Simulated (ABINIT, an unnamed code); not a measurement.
# LiBr (Fm-3m): Raman and infrared activity

Which lines does LiBr (Fm-3m) show in Raman and infrared spectra?

Main program and level: ABINIT 10.8.3; DFT LDA, scalar-relativistic, plane waves, PseudoDojo norm-conserving pseudopotentials.

Most raw output is cut from this account.

## Step 1: The structure

Symmetry: Fm-3m, No. 225, cubic system. The conventional cell has a = 5.310 Å, b = 5.310 Å, c = 5.310 Å, α = 90.00°, β = 90.00°, γ = 90.00°. Li has 6 Br at 2.66 Å nearest. Nearest to Br lie 6 Li at 2.66 Å. Farther neighbours and most contacts between anions are not listed.

## Step 2: Relaxation

The harmonic expansion needs vanishing forces, and a free crystal bears no stress, so cell and atoms are brought to rest. Stress is more sensitive to the basis than forces are: the last 3 Ha under the cutoff are smoothed with ecutsm, and the cutoff is raised above that of the later runs.

The starting cell comes from a relaxation made beforehand in the unnamed code (LDA, PseudoDojo NC).

File relax.abi:

```
# relaxation
ionmov 2
optcell 2
dilatmx 1.08
ntime 40
tolmxf 1.0d-05
tolvrs 1.0d-14
prtwf 0
prtden 0
chksymtnons 0

# basis, mesh and filling
ecut 41.0
ecutsm 3.0
ngkpt 8 8 8
nshiftk 1
shiftk 0.0 0.0 0.0
istwfk *1
occopt 1
nband 5
nstep 100
diemac 9.0
prtebands 0
prtgsr 0

# cell and atoms
acell 7.095989231 7.095989231 7.095989231
rprim 
    0.0 0.7071067812 0.7071067812
    0.7071067812 0.0 0.7071067812
    0.7071067812 0.7071067812 0.0
ntypat 2
znucl 3 35
natom 2
typat 1 2
xred 
    0.0 0.0 0.0
    0.5 0.5 0.5
pp_dirpath "./pseudo"
pseudos "Li.upf, Br.upf"
```

The run is started by

```console
OMP_NUM_THREADS=1 mpirun -n 2 abinit relax.abi > relax.log
```

Little changed from the start: no atom moved by 0.005 Å and no cell edge by 0.1 %.

Read from the output:

```yaml
volume_per_atom: 18.71 Å³
pressure: 7.61e-6 GPa
```

## Step 3: Self-consistent run for the response

The response is built on these wavefunctions, so the potential is converged far more tightly than an energy would need. The mesh is shifted off Γ, since shifted meshes converge sums over the zone faster.

File gs.abi:

```
# ground state
tolvrs 1.0d-16
prtden 1
prtwf 1

# basis, mesh and filling
ecut 33.0
ngkpt 6 6 6
nshiftk 4
shiftk 
    0.5 0.5 0.5
    0.5 0.0 0.0
    0.0 0.5 0.0
    0.0 0.0 0.5
istwfk *1
occopt 1
nband 5
nstep 100
diemac 9.0
prtebands 0
prtgsr 0

# cell and atoms
acell 7.094889296 7.094889296 7.094889296
rprim 
    0.0 0.7071067812 0.7071067812
    0.7071067812 0.0 0.7071067812
    0.7071067812 0.7071067812 0.0
ntypat 2
znucl 3 35
natom 2
typat 1 2
xred 
    0.0 0.0 0.0
    0.5 0.5 0.5
pp_dirpath "./pseudo"
pseudos "Li.upf, Br.upf"
```

The run is started by

```console
OMP_NUM_THREADS=1 mpirun -n 2 abinit gs.abi > gs.log
```

Read from the output:

```yaml
pressure: -0.1577 GPa
```

The cell stands at -0.16 GPa: the relaxation ran with a smoothed and higher cutoff and on another k mesh.

## Step 4: Empty bands

Empty bands on the ground state's density check that the gap assumed so far is there in this cell.

File gap.abi:

```
# empty bands on the ground state's density
iscf -2
getden_filepath "gso_DEN"
tolwfr 1.0d-12
nbdbuf 2
prtwf 0

# basis, mesh and filling
ecut 33.0
ngkpt 8 8 8
nshiftk 1
shiftk 0.0 0.0 0.0
istwfk *1
occopt 1
nband 9
nstep 100
diemac 9.0
prtebands 0
prtgsr 0

# cell and atoms
acell 7.094889296 7.094889296 7.094889296
rprim 
    0.0 0.7071067812 0.7071067812
    0.7071067812 0.0 0.7071067812
    0.7071067812 0.7071067812 0.0
ntypat 2
znucl 3 35
natom 2
typat 1 2
xred 
    0.0 0.0 0.0
    0.5 0.5 0.5
pp_dirpath "./pseudo"
pseudos "Li.upf, Br.upf"
```

The run is started by

```console
OMP_NUM_THREADS=1 mpirun -n 2 abinit gap.abi > gap.log
```

Read from the output:

```
gap on the k-mesh : 5.152 eV
```

In this cell the gap on the mesh is 5.2 eV, direct, so fixed occupations hold.

## Step 5: Zone-centre response

The derivative of the wavefunctions by k comes first, since the response to a field is built on it; then the field and the displacements that symmetry doesn't supply are solved at q = 0. By the 2n+1 theorem the first-order wavefunctions also give third derivatives: Raman tensors and the non-linear susceptibility.

It reads the wavefunctions written in step 3.

File dfpt_gamma.abi:

```
ndtset 3

# common to the responses
getwfk_filepath "gso_WFK"
kptopt 2
nqpt 1
qpt 0.0 0.0 0.0
asr 0
chneut 0

# d/dk
rfelfd1 2
rfdir1 1 1 1
iscf1 -3
tolwfr1 1.0d-20

# displacements, field
rfphon2 1
rfatpol2 1 2
rfdir2 1 1 1
rfelfd2 3
getddk2 1
tolvrs2 1.0d-10
prepanl2 1
prtden2 1

# third order
optdriver3 5
getden_filepath3 "gso_DEN"
get1den3 2
get1wf3 2
getddk3 1
d3e_pert1_elfd3 1
d3e_pert1_phon3 1
d3e_pert1_atpol3 1 2
d3e_pert1_dir3 1 1 1
d3e_pert2_elfd3 1
d3e_pert2_dir3 1 1 1
d3e_pert3_elfd3 1
d3e_pert3_dir3 1 1 1
usepead3 1
tolvrs3 1.0d-10

# basis, mesh and filling
ecut 33.0
ngkpt 6 6 6
nshiftk 4
shiftk 
    0.5 0.5 0.5
    0.5 0.0 0.0
    0.0 0.5 0.0
    0.0 0.0 0.5
istwfk *1
occopt 1
nband 5
nstep 100
diemac 9.0
prtebands 0
prtgsr 0

# cell and atoms
acell 7.094889296 7.094889296 7.094889296
rprim 
    0.0 0.7071067812 0.7071067812
    0.7071067812 0.0 0.7071067812
    0.7071067812 0.7071067812 0.0
ntypat 2
znucl 3 35
natom 2
typat 1 2
xred 
    0.0 0.0 0.0
    0.5 0.5 0.5
pp_dirpath "./pseudo"
pseudos "Li.upf, Br.upf"
```

The run is started by

```console
OMP_NUM_THREADS=1 mpirun -n 2 abinit dfpt_gamma.abi > dfpt_gamma.log
```

This step gave:

```yaml
miss_of_the_charge_sum_rule: 5.40e-4 e
largest_acoustic_frequency_at_the_zone_centre_before_the_sum_rule: 0.13 cm⁻¹
highest_optical_zone_centre_mode_no_lo_to_term: 196.3 cm⁻¹
lowest_optical_zone_centre_mode: 196.3 cm⁻¹
mean_high_frequency_dielectric_constant: 3.692
largest_born_charge_in_size_third_of_the_trace: 1.214 e
```

Born charge (rows field, columns displacement), before the sum rule (e), principal values of the symmetric part by kind of site:

```csv
atom,atoms with these values,low,middle,high,mean
Li1,1,1.21,1.21,1.21,1.21
Br2,1,-1.21,-1.21,-1.21,-1.21
```

In full for Li1:

```
1.21 0.00 0.00
0.00 1.21 0.00
0.00 0.00 1.21
```

High-frequency dielectric tensor:

```
3.69 0.00 0.00
0.00 3.69 0.00
0.00 0.00 3.69
```

The acoustic modes at Γ come out as far as 0.1 cm⁻¹ from zero, where they should vanish, a small numerical error; the Born charges miss their sum rule by 5.4e-4 e, which is good.

## Step 6: Modes with the sum rule

anaddb reads the merged derivatives, imposes the acoustic sum rule and charge neutrality, and adds the LO-TO term along chosen directions.

File anaddb.abi:

```
ddb_filepath "gamma_DDB"
output_file "anaddb.abo"
outdata_prefix "anaddb"
asr 1
chneut 1
enunit 2
eivec 1
nph1l 1
qph1l 0.0 0.0 0.0 1.0
dieflag 1
nph2l 3
qph2l 
    1.0 0.0 0.0 0.0
    0.0 0.0 1.0 0.0
    1.0 1.0 1.0 0.0
nlflag 1
ramansr 1
alphon 1
prtmbm 1
```

File mrgddb.in:

```
gamma_DDB
merged
3
dfpt_gammao_DS2_DDB
dfpt_gammao_DS3_DDB
gso_DDB
```

The run is started by

```console
mrgddb < mrgddb.in > mrgddb.log
OMP_NUM_THREADS=1 anaddb anaddb.abi > anaddb.log
```

Numbers from this step:

```
mean static dielectric constant      : 11.56
highest mode moved by the LO-TO term : 347.4 cm⁻¹
```

No LO-TO term; unit eigenvectors of the mass-weighted matrix, from anaddb's displacements. Modes at Γ, with each element's share of the kinetic energy:

```csv
mode,frequency (cm⁻¹),symmetry,Li %,Br %
1,0.0,acoustic,8,92
2,0.0,acoustic,8,92
3,0.0,acoustic,8,92
4,196.3,T1u,92,8
5,196.3,T1u,92,8
6,196.3,T1u,92,8
```

Displacements in mode 4 (196.3 cm⁻¹), the largest set to 1:
```
Li1  0.00  0.00 -1.00
Br2  0.00  0.00  0.09
```

Trace of the oscillator strength, degenerate modes summed. Lines of the infrared spectrum (strongest = 100):

```
position (cm⁻¹)  lines merged  IR intensity, relative
            196             3                     100
```

Static dielectric tensor (ions relaxed, fixed cell):

```
11.56  0.00  0.00
 0.00 11.56  0.00
 0.00  0.00 11.56
```

The rule moves no optical mode by more than 0.1 cm⁻¹.

## Step 7: Sum rules set otherwise (asr 0)

Without the rule the raw error of the acoustic modes shows.

anaddb.abi: that of step 6 with these lines changed.

```diff
@@ -3,4 +3,4 @@
 outdata_prefix "anaddb"
-asr 1
-chneut 1
+asr 0
+chneut 0
 enunit 2
```

mrgddb.in is that of step 6.

This step gave:

| Quantity | Value |
| --- | --- |
| mean static dielectric constant | 11.57 |

Zone-centre frequencies as printed; negative means imaginary. Modes:

| mode | frequency (cm⁻¹) |
| --- | --- |
| 1 | 0.13 |
| 2 | 0.13 |
| 3 | 0.13 |
| 4 | 196.3 |
| 5 | 196.3 |
| 6 | 196.3 |

## Step 8: Cross-check with the unnamed code

The same cell, potentials and cutoff go through another code, on another k mesh. Its k mesh is centred on Γ.

This step: DFT LDA, scalar-relativistic, plane waves, PseudoDojo norm-conserving pseudopotentials (unnamed code).

File input.yaml:

```yaml
crystal:
  lattice:
    - [0.0, 2.6547996918, 2.6547996918]
    - [2.6547996918, 0.0, 2.6547996918]
    - [2.6547996918, 2.6547996918, 0.0]
  atoms:
    - { symbol: Li, position: [0.0, 0.0, 0.0] }
    - { symbol: Br, position: [0.5, 0.5, 0.5] }
kpoints:
  mp_grid: { grid: [8, 8, 8] }
hamiltonian:
  xc: lda
  pseudopotentials: { kind: nc, accuracy: standard }
scf:
  occupations: { method: fixed }
output:
  eigenvalues: true
basis:
  ecutwfc: 897.976
phonons:
  method: dfpt
  dielectric: true
  rigid_motions: translations
  raman: true
```

The run is started by

```console
dft run input.yaml --threads 2 --pin off --max-ram 4096MiB --backend cpu --events-out ev --progress --plain --runs-dir out
```

Run time: 79 s. Hardware: 2 threads; peak memory 0.71 GiB.

Read from the output:

```yaml
sum_rule_residual_before_enforcement: 4.15e-4 eV/Å²
miss_of_the_charge_sum_rule: 1.13e-4 e
estimated_error_of_the_dielectric_tensor: 0.008114
estimated_error_of_the_born_charges: 0.007456 e
mean_static_dielectric_constant: 11.56
```

Transverse modes. Infrared lines, with heights relative to the strongest:

```
position (cm⁻¹)  label  IR intensity ((D/Å)²/amu), degenerate modes summed, relative
            196    T1u                                                           100
```

## Step 9: Side by side: ABINIT PseudoDojo and the unnamed code, PseudoDojo

Worked out from the results:

| Item | Value |
| --- | --- |
| root-mean-square difference | 0.01 cm⁻¹ |
| largest difference | 0.01 cm⁻¹ |

Frequencies side by side, by row:

```
q (reciprocal lattice)  mode  ABINIT PseudoDojo (cm⁻¹)  unnamed, PseudoDojo (cm⁻¹)
                 0 0 0     1                         0                          0
                 0 0 0     2                         0                          0
                 0 0 0     3                         0                          0
                 0 0 0     4                     196.3                      196.3
                 0 0 0     5                     196.3                      196.3
                 0 0 0     6                     196.3                      196.3
```

The two runs side by side. Further quantities:

```csv
quantity,ABINIT PseudoDojo,"unnamed code, PseudoDojo"
mean ε∞,3.692,3.692
"largest Born charge in size (e; the first before, the second after the charge sum rule)",1.214,1.214
summed IR intensity ((D/Å)²/amu),15.97,15.97
summed Raman activity (Å⁴/amu),0,0
```

At the zone centre the largest difference (acoustic modes at Γ apart) is 0.005 % of the highest mode.

## Step 10: Results

| Item | Value |
| --- | --- |
| space group after relaxation | Fm-3m |
| volume per atom | 18.7 Å³ |
| highest optical zone-centre mode (no LO-TO term) | 196.3 cm⁻¹ |
| highest mode moved by the LO-TO term | 347.4 cm⁻¹ |
| mean high-frequency dielectric constant | 3.69 |
| largest Born charge in size (third of the trace) | 1.21 e |
| mean static dielectric constant | 11.6 |
| imaginary optical modes at the zone centre (no q mesh in this session) | none |
| largest difference from the unnamed code, PseudoDojo | 0.01 cm⁻¹ |

In words: No mode is Raman active in this structure; the strongest infrared line lies at 196 cm⁻¹. At the LDA level the optical modes of LiBr (Fm-3m) at the zone centre (no LO-TO term) lie at 196 cm⁻¹. Along the directions run, the highest mode that the macroscopic field moves lies at 347 cm⁻¹. Lattice motion raises the mean dielectric constant from 3.692 to 11.56. The Born charge of Li is 1.214 e against a formal charge of +1, somewhat above it. The Lyddane-Sachs-Teller relation holds: (ωLO/ωTO)² is 3.13 and ε₀/ε∞ is 3.13. ABINIT PseudoDojo and the unnamed code, PseudoDojo agree to 0.01 cm⁻¹ (0.005 % of the highest mode compared) on all solved modes but the acoustic ones at Γ, without the LO-TO term. These are harmonic frequencies at zero temperature: anharmonic shifts and linewidths and thermal expansion are left out. The unnamed code warns that the cutoff lies 11 % under the one recommended for these files; agreement at one cutoff is not convergence.

[Host names and launcher messages were left out of these logs when they were recorded.]

[Logs are printed without paths, hosts, clocks, repeated set-up lines and the standing remarks that a program may print on its own settings, such as how far it seeks lower states.]

[Hosts, paths, dates, database ids (printed as entryN), source tags and the programs' standing remarks are cut or masked in the printed files.]
